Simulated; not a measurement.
# Se_Cd (−2) in a 54-atom cell of CdSe (F-43m)

How does the lattice of CdSe (F-43m) respond to Se_Cd at charge −2, and which states lie at the filling edge? The model is a cell of 54 host atoms with 1 Cd taken out and 1 Se put in.

Main program and level: unnamed code; plane-wave PAW DFT, r2SCAN; relaxation and single points of a defect supercell at fixed charge in a uniform background.

### Step 1. The structure

The cell holds 54 atoms: 26 Cd and 28 Se. Its edges and angles: a = 13.013 Å, b = 13.013 Å, c = 13.013 Å, α = 60.0°, β = 60.0°, γ = 60.0°. It derives from CdSe (space group F-43m). Nearest the centre at fractional (0.333, 0.667, 0.667): Se35 at 0.00 Å, Se30 at 2.66 Å, Se36 at 2.66 Å, Se18 at 2.66 Å, Se34 at 2.66 Å, Cd25 at 4.34 Å, Cd53 at 4.34 Å, Cd21 at 4.34 Å. The cell carries charge −2.

As a file:

```xyz
54
Lattice="0.0000 9.2014 9.2014 9.2014 0.0000 9.2014 9.2014 9.2014 0.0000" Properties=species:S:1:pos:R:3 pbc="T T T"
Cd    0.0000    0.0000    0.0000
Se    1.5336    1.5336    1.5336
Cd    3.0671    3.0671    0.0000
Se    4.6007    4.6007    1.5336
Cd    6.1343    6.1343    0.0000
Se    7.6678    7.6678    1.5336
Cd    3.0671    0.0000    3.0671
Se    4.6007    1.5336    4.6007
Cd    6.1343    3.0671    3.0671
Se    7.6678    4.6007    4.6007
Cd    9.2014    6.1343    3.0671
Se   10.7350    7.6678    4.6007
Cd    6.1343    0.0000    6.1343
Se    7.6678    1.5336    7.6678
Cd    9.2014    3.0671    6.1343
Se   10.7350    4.6007    7.6678
Cd   12.2685    6.1343    6.1343
Se   13.8021    7.6678    7.6678
Cd    0.0000    3.0671    3.0671
Se    1.5336    4.6007    4.6007
Cd    3.0671    6.1343    3.0671
Se    4.6007    7.6678    4.6007
Cd    6.1343    9.2014    3.0671
Se    7.6678   10.7350    4.6007
Cd    3.0671    3.0671    6.1343
Se    4.6007    4.6007    7.6678
Cd    6.1343    6.1343    6.1343
Se    7.6678    7.6678    7.6678
Cd    9.2014    9.2014    6.1343
Se   10.7350   10.7350    7.6678
Cd    6.1343    3.0671    9.2014
Se    7.6678    4.6007   10.7350
Cd    9.2014    6.1343    9.2014
Se   10.7350    7.6678   10.7350
Se   12.2685    9.2014    9.2014
Se   13.8021   10.7350   10.7350
Cd    0.0000    6.1343    6.1343
Se    1.5336    7.6678    7.6678
Cd    3.0671    9.2014    6.1343
Se    4.6007   10.7350    7.6678
Cd    6.1343   12.2685    6.1343
Se    7.6678   13.8021    7.6678
Cd    3.0671    6.1343    9.2014
Se    4.6007    7.6678   10.7350
Cd    6.1343    9.2014    9.2014
Se    7.6678   10.7350   10.7350
Cd    9.2014   12.2685    9.2014
Se   10.7350   13.8021   10.7350
Cd    6.1343    6.1343   12.2685
Se    7.6678    7.6678   13.8021
Cd    9.2014    9.2014   12.2685
Se   10.7350   10.7350   13.8021
Cd   12.2685   12.2685   12.2685
Se   13.8021   13.8021   13.8021
```

The host's dielectric constants go in as inputs: 8.43 for the electrons alone, 12.20 with the ions, computed on the host (DFPT, PBEsol, on the r2SCAN cell), and a cell off the functional's own equilibrium shifts the ionic part.

The cell's shortest repeat is 13.0 Å.

The total moment is held at 2 μB.

### Step 2. Geometry, r2SCAN

Each atom starts 0.05 Å or so off its site in a random direction: a symmetric start keeps its symmetry, and would miss off-centre moves and Jahn–Teller distortions. Forces are taken at one point at (¼, ¼, ¼). The cell holds 2 electrons more than the neutral one, with a uniform background that keeps it neutral on the whole. The moment is locked at 2 μB to get this spin state; other moments, where tried, are runs of their own.

File qm2_M2.relax/input.yaml:

```yaml
crystal:
  lattice:
    - [0.0, 3.06713685, 3.06713685]
    - [3.06713685, 0.0, 3.06713685]
    - [3.06713685, 3.06713685, 0.0]
  atoms:
    - { symbol: Cd, position: [0.0, 0.0, 0.0] }
    - { symbol: Se, position: [0.25, 0.25, 0.25] }
  supercell: [3, 3, 3]
  defects: [{ substitution: { at: 34, symbol: Se } }]
total_charge: -2
basis:
  ecutwfc: 500
  xc_grid: 2
hamiltonian:
  xc: r2scan
  pseudopotentials: { kind: paw, paw: { folder: soft_1 } }
kpoints:
  mp_grid: { grid: [1, 1, 1], shift: [0.25, 0.25, 0.25] }
magnetization:
  spin_polarized: true
  initial_magnetization: 2
  spin_locking: { lock_magnetization: hard }
scf:
  occupations: { method: fixed }
  max_iter: 60
output:
  forces: true
  charged_corrections: { epsilon: 8.43, static_epsilon: 12.2 }
relax:
  f_tol: 0.02
  max_steps: 80
  random_displacement: { amplitude: 0.05, seed: 2548 }
checkpoint:
  write: "../qm2_M2.relax.run"
  compress: false
  write_wavefunctions: true
  write_every: 100000
```

On the command line:

```console
$ dft run input.yaml --threads 32 --pin off --max-ram 56524MiB --backend cuda --events-out ev --progress --plain --runs-dir out --max-vram 78GiB
```

Log:

```text
[... repeated set-up lines and file paths are left out, and long positions are rounded to six places ...]
Warning: This run holds its total moment fixed (magnetization.spin_locking.lock_magnetization: hard) and mixes its density by anderson or broyden (scf.mixing.algorithm, typed or taken by auto). Slabs  [...]
Engine: dft, aarch64-unknown-linux-gnu
[...]
Pseudopotential: Cd, paw, valence charge 20, recommended cutoff 500 eV (meta_gga), soft_1/Cd.paw
Pseudopotential: Se, paw, valence charge 16, recommended cutoff 500 eV (meta_gga), soft_1/Se.paw
Functional definition: r2SCAN
[...]
Crystal: 54 atoms, lattice volume = 1558.092 Å³
Basis set: ecut = 500 eV, 39597 PW (Γ), exchange–correlation on 192×192×192 points (8 copies of the dense FFT grid, shifted against one another)
Bands: 584, of which v1, the nominal top of the filled ones, is band 485 counted from 1 (484 counted from 0)
[...]
k-points: 1
[...]
SCF 4 converged in 12 iterations: F = -368381.366693 eV  dr2 = 4.91e-8
[...]
relax step   6: F+E_penalty+E_count = -368381.40727368 eV  Δ(F+E_penalty+E_count) = -2.904e-2 eV  max|allowed force component| = 1.983e-1 eV/Å  Δτ_max = 0.1950 Å  (13 SCF iters, dr2 threshold 4.33e-7  [...]
[... the SCF cycles and remarks between the steps are left out from here to the last step ...]
relax step  11: F+E_penalty+E_count = -368382.37016107 eV  Δ(F+E_penalty+E_count) = +4.405e-2 eV  max|allowed force component| = 5.537e-1 eV/Å  Δτ_max = 0.1984 Å  (9 SCF iters, dr2 threshold 9.54e-6 e [...]
[...]
SCF 14 converged in 10 iterations: F = -368382.594335 eV  dr2 = 1.30e-6
[...]
SCF 24 converged in 15 iterations: F = -368382.636604 eV  dr2 = 3.55e-9
[...]
relax step  26: F+E_penalty+E_count = -368382.63728319 eV  Δ(F+E_penalty+E_count) = -3.877e-8 eV  max|allowed force component| = 1.509e-2 eV/Å  Δτ_max = 0.0000 Å  (3 SCF iters, accepted)
[...]
--- Relaxed structure (26 steps of the walk, 23 accepted, 0 SCFs on fresh bases) ---
[...]
```

It took 52 s on 1 × NVIDIA GB200 with 32 threads of Arm Neoverse V2, shared host; peak memory 4.4 GiB; 2.5 min of CPU time.

Relaxation path (22 of 26):

```csv
step,energy less that of the first step (eV),largest force component (eV/Å)
1,0.0000,0.8472
2,-0.7797,0.3093
3,-0.8545,0.0740
5,-0.8760,0.0467
6,-0.9051,0.1983
7,-1.0211,0.7381
8,-1.2638,0.9783
9,-1.6554,1.0290
11,-1.8680,0.5537
12,-1.9953,0.1457
13,-2.0485,0.1123
14,-2.0922,0.1179
15,-2.1050,0.0824
16,-2.1104,0.0839
18,-2.1062,0.3051
19,-2.1233,0.0940
20,-2.1278,0.0284
21,-2.1168,0.1499
22,-2.1311,0.0176
24,-2.1344,0.0336
25,-2.1351,0.0151
26,-2.1351,0.0151
```

Relaxation steps 11, 18, 21 were tried and not accepted.

The atoms that moved most (Å, from the sites as typed, ahead of the random displacement, the mean shift of all atoms taken out):

```csv
atom,dx,dy,dz,length
Se35,-1.203,-0.203,-0.208,1.238
Se30,-0.149,0.225,-0.309,0.410
Se34,-0.151,-0.309,0.210,0.402
Se18,-0.139,0.151,0.148,0.254
Se36,-0.114,-0.142,-0.139,0.230
Cd53,0.163,-0.071,-0.070,0.191
Cd25,0.165,0.068,-0.056,0.188
Cd21,0.158,-0.056,0.065,0.180
```

The largest force component ends at 0.0151 eV/Å, within the tolerance of 0.02 eV/Å. The energy fell by 2.14 eV, counted from the randomly displaced start.

Neighbours of Se35 at the end:

```csv
atom,distance (Å)
Se34,2.594
Se30,2.598
Se18,3.086
Se36,3.462
Cd29,3.505
Cd33,3.532
Cd51,3.814
Cd47,3.817
```

### Step 3. Levels and charges at this geometry

The relaxed structure is kept and the sampling changed to a 2×2×2 shifted mesh. This run also reports how far each state near the gap is spread, and the spin density at the nuclei.

The sampling is now a 2×2×2 shifted mesh.

File qm2_M2.point/input.yaml:

```yaml
crystal:
  checkpoint: "../qm2_M2.relax.run"
  host: checkpoint
total_charge: -2
basis:
  ecutwfc: 500
  xc_grid: 2
hamiltonian:
  xc: r2scan
  pseudopotentials: { kind: paw, paw: { folder: soft_1 } }
kpoints:
  mp_grid: { grid: [2, 2, 2], shift: [0.5, 0.5, 0.5] }
magnetization:
  spin_polarized: true
  initial_magnetization: 2
  spin_locking: { lock_magnetization: hard }
scf:
  occupations: { method: fermi_dirac, width: 0.01 }
  max_iter: 60
output:
  forces: true
  eigenvalues: true
  charged_corrections:
    epsilon: 8.43
    static_epsilon: 12.2
    defect_position: [0.333333, 0.666667, 0.666667]
  eigenstates: { localisation: true }
  populations: true
  efg: {}
checkpoint:
  read: "../qm2_M2.relax.run"
  write: "../qm2_M2.point.run"
  compress: false
  write_wavefunctions: false
  write_every: 100000
```

Log:

```text
[...]
crystal.checkpoint: the structure is that of <dir>, a `relax` run, at its step 26: its result, under r2scan at a charge of -2 e; 54 atoms read, 0 with a starting moment; crystal.structure_sha256 for t [...]
Cd: output.efg is read without spin–orbit coupling, which moves field gradients at and beside such atoms by some per cent and up to a factor of two; PAW files take it under magnetization.noncollinear  [...]
[...]
Crystal: 54 atoms, lattice volume = 1558.092 Å³
Basis set: ecut = 500 eV, 39597 PW (Γ), exchange–correlation on 192×192×192 points (8 copies of the dense FFT grid, shifted against one another)
[...]
k-points: 4 of 8 (time reversal used)
[...]
SCF iter   1: F=—  HF=-368383.879157 eV  |F-HF|=—  |Δ(HF+E_count)|=         —  Δρ=8.06e-4 (↑6.28e-4 ↓8.06e-4)  dr2=5.55e-2  dr2_τ=2.25e-4  dr2_m=1.01e-3  M=2.000 μB ∫|m|=2.118 μB  β_m=1.20  ethr=5.61e [...]
[...]
SCF 1 converged in 13 iterations: F = -368383.891122 eV  dr2 = 1.03e-8
[...]
SCF converged after 13 iterations
[...]
--- Löwdin populations: 54 sites ---
[...]
spilling = 0.005025 (of n_electrons = 970.000000)
[...]
```

Wall time 17 s (1 × NVIDIA GB200 with 32 threads); peak memory 5.3 GiB.

Under r2SCAN at a 2×2×2 shifted mesh the largest force component on this structure is 0.12 eV/Å, so it isn't at rest in these settings.

From eigenstates.tsv, first k-point; energies on the run's zero. The participation number counts the atoms that a state is spread over, of 54; bands count from 0.

```csv
spin,band,energy (eV),occupation,participation,largest share on,share
down,478,6.171,1.00,35.8,Se36,0.06
down,479,6.173,1.00,28.8,Se36,0.08
down,480,6.336,1.00,11.6,Se30,0.16
down,481,6.467,1.00,33.0,Se36,0.06
down,482,6.509,1.00,34.9,Se36,0.07
down,483,7.239,1.00,3.4,Se35,0.51
down,484,7.950,0.00,3.4,Se35,0.52
down,485,8.230,0.00,51.7,Cd45,0.03
down,486,9.291,0.00,44.0,Cd33,0.03
down,487,9.496,0.00,38.2,Cd37,0.07
down,488,9.623,0.00,43.6,Cd25,0.04
up,480,6.262,1.00,13.8,Se30,0.14
up,481,6.449,1.00,32.5,Se36,0.06
up,482,6.471,1.00,34.6,Se36,0.07
up,483,6.934,1.00,4.6,Se35,0.39
up,484,7.091,1.00,3.7,Se35,0.48
up,485,8.186,1.00,51.5,Cd45,0.03
up,486,9.259,0.00,44.3,Cd33,0.03
up,487,9.463,0.00,38.7,Cd37,0.06
up,488,9.573,0.00,44.9,Se35,0.04
up,489,9.616,0.00,37.0,Cd1,0.07
up,490,9.630,0.00,37.9,Cd9,0.06
```

Under r2SCAN at the first k-point of a 2×2×2 shifted mesh, the highest filled state is spin up, spread over 51 of 54 atoms, and the lowest empty one, 0.24 eV below it, is spin down, spread over 3 of 54 atoms.

The largest moments in the atoms' spheres: Se35 0.41, Se18 0.12, Se30 0.03, Se34 0.03, Se20 0.02, Se42 0.02 μB.

Isotropic hyperfine couplings from the contact spin densities (Fermi contact term with core polarisation, no dipolar part), the largest:

```csv
atom,isotope,distance from the centre (Å),contact spin density (e/Å³),A (MHz)
Se18,77Se,2.40,4.52,287.0
Cd21,111Cd,4.43,3.04,-214.6
Cd25,111Cd,4.43,3.03,-213.6
Cd37,111Cd,7.51,2.59,-182.8
Cd45,111Cd,6.10,2.51,-177.3
Cd3,111Cd,6.11,2.44,-172.0
Cd7,111Cd,6.11,2.44,-171.8
Cd43,111Cd,6.14,2.43,-171.6
Cd39,111Cd,6.14,2.43,-171.6
Cd1,111Cd,6.17,2.37,-167.1
```

From the caveats of place-levels on the r2SCAN run of this state at a 2×2×2 shifted mesh, each cut to its opening words:

- charge −2 (2 μB): it parts from the run at its places by a charge that spreads by about 2.4 Å along one vector (1.8 Å or more is wide), by the spins about the atoms, where the [...]
- charge −2 (2 μB): its sublattices stand up to 0.0104 Å off the host's, which by the two runs' forces adds about -0.02 eV to its energy against the host's, and moves the band [...]
- charge −2 (2 μB): its moments are held at its close (magnetization.spin_locking), by a field of 0.486 eV a Bohr magneton, and its energy and levels are of the state that this [...]
- charge −2 (2 μB): flagged: stability check not made

### Step 4. Results

```yaml
charge: −2
total_moment: 2.00 μB, locked in the input
energy_over_the_lowest_state_of_this_charge_uncorrected: 1.23 eV
energy_gained_in_the_first_finished_relaxation_of_this_state_as_set_up: 2.14 eV, from the randomly displaced start
largest_displacement_from_the_ideal_sites: 1.24 Å
neighbours_of_se35: Se 2.59, Se 2.60, Se 3.09, Se 3.46, Cd 3.50, Cd 3.53 Å
move_of_se35_off_its_site: 1.24 Å
highest_filled_state_at_the_first_k_point: spin up, spread over 51 of 54 atoms
lowest_empty_state_at_the_first_k_point: 0.24 eV below it, spin down, spread over 3 of 54 atoms
largest_contact_hyperfine_coupling: 287 MHz (77Se, Se18)
```

At charge −2 the cell relaxes by 2.14 eV from its start (a figure that depends in part on that start) in its first finished relaxation; after the last one (r2SCAN) atoms stand up to 1.24 Å from the ideal sites; at the first k-point the highest filled state is spread over 51 of 54 atoms and the lowest empty one lies 0.24 eV below it. place-levels (r2SCAN) holds charge −2 at 0 μB (lowest) and 2 μB (1.16 eV over the lowest), and puts (−1/−2) at 1.30 eV (no change of the lowest state) above the valence top, with a gap of 1.03 eV. Another run of this charge, with another spin or start, lies 1.23 eV lower under r2SCAN at a 2×2×2 shifted mesh, so this is not the ground state. The energy fell by 2.135 eV from the randomly displaced start; against the sites as typed, Se35 ends farthest off, by 1.24 Å, once the mean shift is taken out. Se35 ends 1.24 Å from where it was put, so the defect's name tells the start alone. Keep in mind: r2SCAN makes the gap too small and tends to spread out bound carriers; spin–orbit coupling, which can matter with heavy atoms, is left out; force components of up to 0.12 eV/Å remain in a run at the final settings.

[Logs are printed without paths, hosts, clocks, repeated set-up lines and the standing remarks that a program may print on its own settings, such as how far it seeks lower states.]

[Hosts, paths, dates, database ids (printed as entryN), source tags and the programs' standing remarks are cut or masked in the printed files.]

[A defect's name tells the site on which it was built; relaxed atoms can leave that site.]

[For some hosts the program warned that the k-mesh of the response run may be too coarse for force constants and the static dielectric constant; such warnings are not shown here.]
